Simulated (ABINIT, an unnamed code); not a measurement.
**BaF2 (Frankdicksonite): bands and cutoff in G0W0 with ABINIT**

What does each rung of G0W0 on BaF2 (Frankdicksonite) cost, and what does it buy?

Method: LDA and many-body steps on it, plane waves, in ABINIT 10.8.3.

### 1. The starting structure

Symmetry: Fm-3m, No. 225, cubic system. The conventional cell has a = 6.200 Å, b = 6.200 Å, c = 6.200 Å, α = 90.00°, β = 90.00°, γ = 90.00°. Nearest to Ba lie 8 F at 2.68 Å. F has 4 Ba at 2.68 Å nearest. Farther neighbours and most contacts between anions are not listed.

The cell and positions come from the Crystallography Open Database and are kept as given unless a step says otherwise. Spin-orbit coupling is left out unless a step names it.

### 2. Empty states on the mesh, 4×4×4 mesh, 155 bands

This step: ABINIT 10.8.3; DFT, LDA, plane waves, norm-conserving pseudopotentials.

The sums over transitions need many empty states on a uniform mesh; this step solves for them.

Contents of run.abi:

```
acell 3*1.0 Angstrom
rprim 
  0.000000000000 3.100050000000 3.100050000000
  3.100050000000 0.000000000000 3.100050000000
  3.100050000000 3.100050000000 0.000000000000
ntypat 2
znucl 56 9
natom 3
typat 1 2 2
xred 
  0.000000000000 0.000000000000 0.000000000000
  0.250000000000 0.250000000000 0.250000000000
  0.750000000000 0.750000000000 0.750000000000
pp_dirpath "pseudos"
pseudos "Ba.upf, F.upf"
ecut 36
ngkpt 4 4 4
nshiftk 1
shiftk 0 0 0
kptopt 1
chksymbreak 0
irdden 1
istwfk *1
nband 155
prtvol 0
optdriver 6
gwr_task "HDIAGO"
paral_kgb 0
occopt 1
indata_prefix "in"
outdata_prefix "out"
tmpdata_prefix "tmp"
```

On the command line:

```bash
$ OMP_NUM_THREADS=1 mpirun -n 4 abinit run.abi > log
```

What it wrote:

```text
.Version 10.8.3 of ABINIT. v10.8.2 released Aug 2026.

 Symmetries : space group Fm -3 m (#225); Bravais cF (face-center cubic)
[... echo of the input left out ...]
== DATASET  1 ==================================================================
-   mpi_nproc: 4, omp_nthreads: 1 (-1 if OMP is not activated)

--- !DatasetInfo
iteration_state: {dtset: 1, }
dimensions: {natom: 3, nkpt: 8, mband: 155, nsppol: 1, nspinor: 1, nspden: 1, mpw: 4184, }
cutoff_energies: {ecut:  36.0, pawecutdg:  -1.0, }
[...]
Indirect band gap semiconductor
 Fundamental gap:     6.433 (eV)
   VBM:     0.362 (eV) at k: [-2.5000E-01,  2.5000E-01,  0.0000E+00]
   CBM:     6.795 (eV) at k: [ 0.0000E+00,  0.0000E+00,  0.0000E+00]
 Direct gap:         6.526 (eV) at k: [ 0.0000E+00,  0.0000E+00,  0.0000E+00]

== END DATASET(S) ==============================================================
================================================================================

 -outvars: echo values of variables after computation  --------
           etotal      0.0000000000E+00
            nband         155
             nkpt           8
          spgroup         225
 [... the other variables as echoed above ...]

 Calculation completed.
```

Elapsed: 85 s, on 4 MPI ranks of Arm Neoverse V2, shared host; peak memory 3.9 GiB.

Numbers from this step:

```yaml
gap: 6.433 eV
k_of_the_valence_top: -0.25, 0.25, 0
k_of_the_conduction_bottom: 0, 0, 0
least_direct_gap: 6.526 eV
k_points_computed: 8
lowest_point_of_the_top_converged_band_above_the_valence_top: 94.5661 eV
```

On this mesh the gap is 6.433 eV.

The density comes from a self-consistent run that is not shown.

### 3. Screening, 4×4×4 mesh, 28 bands, screening to 62.6 eV

The RPA dielectric matrix is built and inverted for each q.

This step: RPA screening on LDA, plane waves, norm-conserving pseudopotentials.

Edit run.abi of step 2 so:

```diff
@@ -21,10 +21,11 @@
 chksymbreak 0
-irdden 1
 istwfk *1
-nband 155
-prtvol 0
-optdriver 6
-gwr_task "HDIAGO"
-paral_kgb 0
 occopt 1
+irdwfk 1
+optdriver 3
+nband 28
+ecuteps 2.3
+inclvkb 2
+awtr 1
+symchi 1
 indata_prefix "in"
```

What it wrote:

```text
.Version 10.8.3 of ABINIT. v10.8.2 released Aug 2026.

 Symmetries : space group Fm -3 m (#225); Bravais cF (face-center cubic)
[... echo of the input left out ...]
== DATASET  1 ==================================================================
-   mpi_nproc: 4, omp_nthreads: 1 (-1 if OMP is not activated)

--- !DatasetInfo
iteration_state: {dtset: 1, }
dimensions: {natom: 3, nkpt: 8, mband: 28, nsppol: 1, nspinor: 1, nspden: 1, mpw: 4184, }
cutoff_energies: {ecut:  36.0, pawecutdg:  -1.0, }
electrons: {nelect:   2.40000000E+01, charge:   0.00000000E+00, occopt:   1.00000000E+00, tsmear:   1.00000000E-02, }

 SCREENING: Calculation of the susceptibility and dielectric matrices

 Based on a program developped by R.W. Godby, V. Olevano, G. Onida, and L. Reining.
 Incorporated in ABINIT by V. Olevano, G.-M. Rignanese, and M. Torrent.
.Using double precision arithmetic ; gwpc =  8

[... cell and pseudopotentials left out ...]
--------------------------------------------------------------------------------

 ==== K-mesh for the wavefunctions ====
 Number of points in the irreducible wedge :     8
[... list of points left out ...]
 Together with 48 symmetry operations and time-reversal symmetry
 yields    64 points in the full Brillouin Zone.

 ==== Q-mesh for the screening function ====
 Number of points in the irreducible wedge :     8
[... list of points left out ...]
 Together with 48 symmetry operations and time-reversal symmetry
 yields    64 points in the full Brillouin Zone.

 setmesh: FFT mesh size selected  =    27x   27x   27
          total number of points  =        19683

 vcoul_init : cutoff-mode = AUXILIARY_FUNCTION
 q-points for optical limit:   1
     1)      0.000010    0.000020    0.000030

- screening: taking advantage of time-reversal symmetry
- Maximum band index for partially occupied states nbvw = 12
- Remaining bands to be divided among processors   nbcw = 16
- Number of bands treated by each node ~4

 Number of electrons calculated from density =   24.0000; Expected =   24.0000
 average of density, n =  0.059687
 r_s =    1.5874
 omega_plasma =   23.5665 [eV]

 calculating chi0 at frequencies [eV] :
  1    0.000000E+00    0.000000E+00
  2    0.000000E+00    2.356649E+01

--------------------------------------------------------------------------------
  q-point number  1        q = ( 0.000000, 0.000000, 0.000000) [r.l.u.]
--------------------------------------------------------------------------------
[... chi0 elements left out ...]
 For q-point:  0.000010 0.000020 0.000030
  dielectric constant =   2.2499
  dielectric constant without local fields =   2.4734

  Average fulfillment of the sum rule on Im[epsilon] for q-point    1 :     23.80  [%]
[... wings left out ...]
  q-point number  2        q = ( 0.250000, 0.000000, 0.000000) [r.l.u.]
--------------------------------------------------------------------------------
[... chi0 elements left out ...]
  Average fulfillment of the sum rule on Im[epsilon] for q-point    2 :     44.72  [%]

 [... 6 further q-points ...]
```

Run time: 4.5 s. Hardware: 4 MPI ranks; peak memory 0.55 GiB.

Numbers from this step:

```
ε∞ with local fields, on this mesh, along the program's q direction : 2.250
the same without local fields                                       : 2.473
plasma frequency                                                    : 23.57 eV
plane waves in the screening matrix                                 : 59
```

Local fields lower ε∞ by 9 %.

### 4. 28 bands, 62.6 eV

The self-energy is evaluated for the states that the input lists, and the levels follow from it, in one-shot runs by the linearised quasiparticle equation.

This step: G0W0 on LDA, plane waves, norm-conserving pseudopotentials.

Edit run.abi of step 3 so:

```diff
@@ -24,8 +24,17 @@
 irdwfk 1
-optdriver 3
+optdriver 4
 nband 28
+gwcalctyp 0
+ecutsigx 36
+symsigma 1
+nkptgw 2
+kptgw 
+  -0.2500000000 0.2500000000 0.0000000000
+  0.0000000000 0.0000000000 0.0000000000
+bdgw 
+  11 14
+  10 15
 ecuteps 2.3
-inclvkb 2
-awtr 1
-symchi 1
+irdscr 1
+ppmodel 1
 indata_prefix "in"
```

What it wrote:

```text
.Version 10.8.3 of ABINIT. v10.8.2 released Aug 2026.

 Symmetries : space group Fm -3 m (#225); Bravais cF (face-center cubic)
[... echo of the input left out ...]
== DATASET  1 ==================================================================
-   mpi_nproc: 4, omp_nthreads: 1 (-1 if OMP is not activated)

--- !DatasetInfo
iteration_state: {dtset: 1, }
dimensions: {natom: 3, nkpt: 8, mband: 28, nsppol: 1, nspinor: 1, nspden: 1, mpw: 4184, }
cutoff_energies: {ecut:  36.0, pawecutdg:  -1.0, }
electrons: {nelect:   2.40000000E+01, charge:   0.00000000E+00, occopt:   1.00000000E+00, tsmear:   1.00000000E-02, }

 SIGMA: Calculation of the GW corrections

 Based on a program developped by R.W. Godby, V. Olevano, G. Onida, and L. Reining.
 Incorporated in ABINIT by V. Olevano, G.-M. Rignanese, and M. Torrent.
.Using double precision arithmetic ; gwpc =  8

[... cell and pseudopotentials left out ...]
--------------------------------------------------------------------------------

 ==== K-mesh for the wavefunctions ====
 Number of points in the irreducible wedge :     8
[... list of points left out ...]
 Together with 48 symmetry operations and time-reversal symmetry
 yields    64 points in the full Brillouin Zone.

 ==== Q-mesh for screening function ====
 Number of points in the irreducible wedge :     8
[... list of points left out ...]
 Together with 48 symmetry operations and time-reversal symmetry
 yields    64 points in the full Brillouin Zone.

 vcoul_init : cutoff-mode = AUXILIARY_FUNCTION
 q-points for optical limit:   1
     1)      0.000010    0.000020    0.000030
 setmesh: FFT mesh size selected  =    45x   45x   45
          total number of points  =        91125

 Number of electrons calculated from density =   24.0000; Expected =   24.0000
 average of density, n =  0.059687
 r_s =    1.5874
 omega_plasma =   23.5665 [eV]

 === KS Band Gaps ===
  >>>> For spin  1
   Minimum direct gap =   6.5262 [eV], located at k-point      :   0.0000  0.0000  0.0000
   Fundamental gap    =   6.4328 [eV], Top of valence bands at :  -0.2500  0.2500  0.0000
                                       Bottom of conduction at :   0.0000  0.0000  0.0000
 SIGMA fundamental parameters:
 PLASMON POLE MODEL  1
 number of plane-waves for SigmaX                 4111
 number of plane-waves for SigmaC and W             59
 number of plane-waves for wavefunctions          4111
 number of bands                                    28
 number of independent spin polarizations            1
 number of spinorial components                      1
 number of k-points in IBZ                           8
 number of q-points in IBZ                           8
 number of symmetry operations                      48
 number of k-points in BZ                           64
 number of q-points in BZ                           64
 number of frequencies for dSigma/dE                 9
 frequency step for dSigma/dE [eV]                0.25
 number of omega for Sigma on real axis              0
 max omega for Sigma on real axis  [eV]           0.00
 zcut for avoiding poles [eV]                     0.10

 EPSILON^-1 parameters (SCR file):
 dimension of the eps^-1 matrix on file             59
 dimension of the eps^-1 matrix used                59
 number of plane-waves for wavefunctions          4111
 number of bands                                    28
 number of q-points in IBZ                           8
 number of frequencies                               2
 number of real frequencies                          1
 number of imag frequencies                          1

 matrix elements of self-energy operator (all in [eV])

 Perturbative Calculation

--- !SelfEnergy_ee
iteration_state: {dtset: 1, }
kpoint     : [  -0.250,    0.250,    0.000, ]
spin       : 1
KS_gap     :    7.952
QP_gap     :   12.066
Delta_QP_KS:    4.114
data: !SigmaeeData |
     Band     E0 <VxcDFT>   SigX SigC(E0)      Z dSigC/dE  Sig(E)    E-E0       E
       11   0.027 -20.900 -28.314   4.827   0.798  -0.253 -22.965  -2.066  -2.039
       12   0.362 -21.879 -29.440   4.973   0.796  -0.257 -23.939  -2.060  -1.698
       13   8.314  -9.179  -4.586  -2.272   0.885  -0.130  -7.125   2.054  10.368
       14   9.478 -10.695  -5.439  -2.277   0.881  -0.135  -8.070   2.626  12.103

--- !SelfEnergy_ee
iteration_state: {dtset: 1, }
kpoint     : [   0.000,    0.000,    0.000, ]
spin       : 1
KS_gap     :    6.526
QP_gap     :   10.396
Delta_QP_KS:    3.870
data: !SigmaeeData |
     Band     E0 <VxcDFT>   SigX SigC(E0)      Z dSigC/dE  Sig(E)    E-E0       E
       10   0.269 -21.697 -29.313   4.995   0.795  -0.259 -23.780  -2.083  -1.814
       11   0.269 -21.697 -29.313   4.995   0.795  -0.259 -23.780  -2.083  -1.814
       12   0.269 -21.697 -29.313   4.995   0.795  -0.259 -23.780  -2.083  -1.814
       13   6.795  -8.260  -3.797  -2.461   0.893  -0.120  -6.473   1.787   8.582
       14   9.513 -10.139  -4.705  -2.323   0.886  -0.129  -7.383   2.756  12.269
       15   9.513 -10.139  -4.705  -2.323   0.886  -0.129  -7.383   2.756  12.269

== END DATASET(S) ==============================================================
================================================================================

 -outvars: echo values of variables after computation  --------
           etotal      0.0000000000E+00
            nband          28
             nkpt           8
          spgroup         225
 [... the other variables as echoed above ...]

 Calculation completed.
```

The job ended after 3.1 s (4 MPI ranks; peak memory 0.45 GiB).

Numbers from this step:

```
G0W0 gap on the points computed              : 10.28 eV
starting gap on the mesh                     : 6.433 eV
k of the valence top                         : -0.25, 0.25, 0
k of the conduction bottom                   : 0, 0, 0
Z at the valence top                         : 0.796
Z at the conduction bottom                   : 0.893
least direct G0W0 gap on the computed points : 10.40 eV
```

The gap on the mesh goes from 6.43 eV to 10.28 eV, a correction of +3.85 eV.

### 5. Screening, 4×4×4 mesh, 67 bands, screening to 114.3 eV

This step: RPA screening on LDA, plane waves, norm-conserving pseudopotentials.

Edit run.abi of step 4 so:

```diff
@@ -24,17 +24,8 @@
 irdwfk 1
-optdriver 4
-nband 28
-gwcalctyp 0
-ecutsigx 36
-symsigma 1
-nkptgw 2
-kptgw 
-  -0.2500000000 0.2500000000 0.0000000000
-  0.0000000000 0.0000000000 0.0000000000
-bdgw 
-  11 14
-  10 15
-ecuteps 2.3
-irdscr 1
-ppmodel 1
+optdriver 3
+nband 67
+ecuteps 4.2
+inclvkb 2
+awtr 1
+symchi 1
 indata_prefix "in"
```

What it wrote:

```text
.Version 10.8.3 of ABINIT. v10.8.2 released Aug 2026.

 Symmetries : space group Fm -3 m (#225); Bravais cF (face-center cubic)
[... echo of the input left out ...]
== DATASET  1 ==================================================================
-   mpi_nproc: 4, omp_nthreads: 1 (-1 if OMP is not activated)

--- !DatasetInfo
iteration_state: {dtset: 1, }
dimensions: {natom: 3, nkpt: 8, mband: 67, nsppol: 1, nspinor: 1, nspden: 1, mpw: 4184, }
cutoff_energies: {ecut:  36.0, pawecutdg:  -1.0, }
electrons: {nelect:   2.40000000E+01, charge:   0.00000000E+00, occopt:   1.00000000E+00, tsmear:   1.00000000E-02, }

 SCREENING: Calculation of the susceptibility and dielectric matrices

 Based on a program developped by R.W. Godby, V. Olevano, G. Onida, and L. Reining.
 Incorporated in ABINIT by V. Olevano, G.-M. Rignanese, and M. Torrent.
.Using double precision arithmetic ; gwpc =  8

[... cell and pseudopotentials left out ...]
--------------------------------------------------------------------------------

 ==== K-mesh for the wavefunctions ====
 Number of points in the irreducible wedge :     8
[... list of points left out ...]
 Together with 48 symmetry operations and time-reversal symmetry
 yields    64 points in the full Brillouin Zone.

 ==== Q-mesh for the screening function ====
 Number of points in the irreducible wedge :     8
[... list of points left out ...]
 Together with 48 symmetry operations and time-reversal symmetry
 yields    64 points in the full Brillouin Zone.

 setmesh: FFT mesh size selected  =    30x   30x   30
          total number of points  =        27000

 vcoul_init : cutoff-mode = AUXILIARY_FUNCTION
 q-points for optical limit:   1
     1)      0.000010    0.000020    0.000030

- screening: taking advantage of time-reversal symmetry
- Maximum band index for partially occupied states nbvw = 12
- Remaining bands to be divided among processors   nbcw = 55
- Number of bands treated by each node ~13

 Number of electrons calculated from density =   24.0000; Expected =   24.0000
 average of density, n =  0.059687
 r_s =    1.5874
 omega_plasma =   23.5665 [eV]

 calculating chi0 at frequencies [eV] :
  1    0.000000E+00    0.000000E+00
  2    0.000000E+00    2.356649E+01

--------------------------------------------------------------------------------
  q-point number  1        q = ( 0.000000, 0.000000, 0.000000) [r.l.u.]
--------------------------------------------------------------------------------
[... chi0 elements left out ...]
 For q-point:  0.000010 0.000020 0.000030
  dielectric constant =   2.3053
  dielectric constant without local fields =   2.5649

  Average fulfillment of the sum rule on Im[epsilon] for q-point    1 :     52.78  [%]
[... wings left out ...]
  q-point number  2        q = ( 0.250000, 0.000000, 0.000000) [r.l.u.]
--------------------------------------------------------------------------------
[... chi0 elements left out ...]
  Average fulfillment of the sum rule on Im[epsilon] for q-point    2 :     67.39  [%]

 [... 6 further q-points ...]
```

Run time: 14 s. Hardware: 4 MPI ranks; peak memory 0.78 GiB.

Numbers from this step:

```yaml
eps_infinity_with_local_fields_on_this_mesh_along_the_program_s_q_direction: 2.305
the_same_without_local_fields: 2.565
plasma_frequency: 23.57 eV
plane_waves_in_the_screening_matrix: 169
```

[end of part 1 of 2]

[Paths, hosts, dates, memory and timing lines, banners, echoed tables and standing remarks are left out of the program output.]

[Logs are printed without paths, hosts, clocks, repeated set-up lines and the standing remarks that a program may print on its own settings, such as how far it seeks lower states.]

[Runs of the session that timed out or met a known fault of the program may be left out.]

[Hosts, paths, dates, database ids (printed as entryN), source tags and the programs' standing remarks are cut or masked in the printed files.]

[G0W0 gaps are taken among the corrected bands and points alone; a level outside them can change the order at an edge.]

[Where the unnamed code stands beside ABINIT at settings called matched, ABINIT's density can come from a denser mesh and the files from another edition; pairs whose starting gaps differed by over 0.03 eV were left out, so agreement reads better than it is.]
